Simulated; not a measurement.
System: Bi2WO6 (Aea2).

```xyz
18
Lattice="5.4871 0.0000 0.0000 0.0000 8.2763 2.7467 0.0000 -8.2763 2.7467" Properties=species:S:1:pos:R:3 pbc="T T T"
Bi    0.1296    2.8690    2.9611
Bi    5.3575   -2.8690    2.9611
Bi    2.6139   -5.4073    2.9611
Bi    2.8732    5.4073    2.9611
W     2.7436    0.0000    2.7815
W     0.0000    0.0000    0.0348
O     2.2993    1.7817    2.3928
O     3.1878   -1.7817    2.3928
O     0.4443   -6.4945    2.3928
O     5.0429    6.4945    2.3928
O     1.3412   -0.3576    1.1953
O     4.1459    0.3576    1.1953
O     4.1825   -4.1471    1.4262
O     1.3046    4.1471    1.4262
O     4.0481    4.1292    1.4262
O     1.4390   -4.1292    1.4262
O     4.0848    0.3576    3.9420
O     1.4024   -0.3576    3.9420
```

The cell and positions are those that the Materials Project relaxed with its own functionals (PBE, PBE+U or r2SCAN), kept fixed. Spin-orbit coupling is left out unless a run names it.

Gaps computed with an electronic-structure code without a self-energy: r2SCAN 2.26 eV and HSE06+SOC 3.07 eV.

Question: Estimate the G0W0@r2SCAN gap with 4×4×4 mesh, 1483 empty bands, screening to 190 eV, hard PAW files.

About 3.24 eV: on its mesh the run moves the gap from 2.27 eV by +0.97 eV. Bands and cutoff are finite, so the gap is not at the basis limit. The miss can reach some tenths of an eV and take either sign; the mesh is an error of its own. The many-body steps are scalar-relativistic: spin-orbit coupling is not in them.

Measured cost of the runs behind these results (Bi2WO6, 18 atoms, k-mesh 4×4×4), all on 1 × NVIDIA GB200 with 32 threads of Arm Neoverse V2, shared host:

| run | level | cutoff | empty bands | screening cutoff | frequencies | wall time |
| --- | --- | --- | --- | --- | --- | --- |
| SCF and bands | r2SCAN | 500 eV | – | – | – | 3 s |
| G0W0 | r2SCAN | 1050 eV | 1483 | 190 eV | contour deformation | 9.5 min |
| SCF and bands | HSE06, spin-orbit | 420 eV | – | – | – | 83 s |

[Paths, hosts, dates, memory and timing lines, banners, echoed tables and standing remarks are left out of the program output.]

[Logs are printed without paths, hosts, clocks, repeated set-up lines and the standing remarks that a program may print on its own settings, such as how far it seeks lower states.]

[Runs of the session that timed out or met a known fault of the program may be left out.]

[Cells called generated may have been cut or substituted from an entry of the Crystallography Open Database or the Materials Project.]

[Hosts, paths, dates, database ids (printed as entryN), source tags and the programs' standing remarks are cut or masked in the printed files.]
